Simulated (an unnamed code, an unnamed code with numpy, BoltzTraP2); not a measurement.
## H: |S| of holes against n = N_ionised, fitted and tested on a withheld row

System: H, 2 H in the cell, space group I4/mmm. Cell as run: a = 3.367, b = 3.367, c = 3.367 Å, angles 116.3, 116.3, 96.5°, 2 atoms. From the study “What limits the mobility in H”.

Method: DFT PBEsol, scalar-relativistic, plane waves, PAW (unnamed code). Settings shared by all rows: cutoff 420 eV. The crystal has no polar mode, so only acoustic and impurity scattering are counted; intervalley and optical deformation scattering would lower the mobility. These are closed-form models on parabolic, isotropic bands, good for trends. They leave out intervalley, optical deformation and piezoelectric scattering, so where polar coupling is weak the mobilities can be several times too high, for holes up to ten times. Semilocal functionals usually give gaps that are too small, and light masses that are too light along with them.

Parabolic valleys, relaxation times added by rate.

Computed values, one withheld:

| n = N_ionised (cm⁻³) | \|S\| of holes (μV/K) |
| --- | --- |
| 1.000e15 | 1232 |
| 1.000e16 | 1037 |
| 1.000e17 | 849 |
| 1.000e18 | ? |
| 1.000e19 | 483 |
| 1.000e20 | 261 |

**Question.** Fit the rows given and predict the |S| of holes at n = N_ionised = 1.000e18 cm⁻³.

**Law.** For a non-degenerate semiconductor the Seebeck coefficient moves by (k/e) ln 10 = 198 μV/K for each decade of carriers, a straight line in log10 n. Only rows with |S| over 200 μV/K (a picked bound, near the onset of degeneracy) and past any maximum of |S| are used. In symbols, S = c0 + c1 log10 n, with |S| of holes in μV/K.

**Fit.** Least squares on 5 rows: the means are 17.4 for log10 n and 772.4 for the value; the sums about the means are Sxx = 17.2 and Sxy = -3296.8. So c1 = Sxy/Sxx = -191.67 and c0 = 772.4 − c1 × 17.4 = 4107.53.

| n = N_ionised (cm⁻³) | log10 n | computed | fit | computed − fit |
| --- | --- | --- | --- | --- |
| 1.000e15 | 15 | 1232 | 1232.5 | -0.5 |
| 1.000e16 | 16 | 1037 | 1040.8 | -3.8 |
| 1.000e17 | 17 | 849 | 849.1 | -0.1 |
| 1.000e19 | 19 | 483 | 465.8 | 17.2 |
| 1.000e20 | 20 | 261 | 274.1 | -13.1 |

The slope is -192 μV/K a decade, 97 % of the non-degenerate 198.

**Prediction.** At n = N_ionised = 1.000e18 cm⁻³, log10 n = 18, so the law predicts 657.5 μV/K. The computed value is 671 μV/K, 13.5 above the prediction (2.1 % of it). The row lies between fitted rows, so this is an interpolation. The miss is 1.4 times the rms residual of the fit, 9.8.

Measured cost of this study's runs, whether or not they are used above (PBEsol, H, 2 atoms), all on 2 threads of Arm Neoverse N1, shared host:

| program | run | k-mesh | cutoff | dense mesh | runs | wall time |
| --- | --- | --- | --- | --- | --- | --- |
| unnamed code | SCF | 8×8×8 | 420 eV | – | 1 | 1.1 s |
| unnamed code | cell relaxation | 8×8×8 | 420 eV | – | 1 | 1.7 s |
| unnamed code | cell relaxation | 10×10×10 | 420 eV | – | 3 | 1.9 to 11 s each |
| unnamed code | SCF | 10×10×10 | 420 eV | – | 1 | 4.4 s |
| unnamed code | SCF, dense-mesh levels and bands, from a saved state | 10×10×10 | 420 eV | 16×16×16 | 1 | 2.9 s |
| unnamed code | SCF and states at listed k-points, from a saved state | 10×10×10 | 420 eV | – | 1 | 1.9 s |
| BoltzTraP2 | BoltzTraP2 interpolation and integration | – | – | 16×16×16 | 1 | 7.7 s |
| unnamed code | relaxation of atoms and states at listed k-points | 8×8×8 | 420 eV | – | 6 | 1.2 to 2.4 s each |
| unnamed code | DFPT phonons | 10×10×10 | 420 eV | – | 1 | 8.7 s |

[Hosts, paths, dates, database ids (printed as entryN), source tags and the programs' standing remarks are cut or masked in the printed files.]
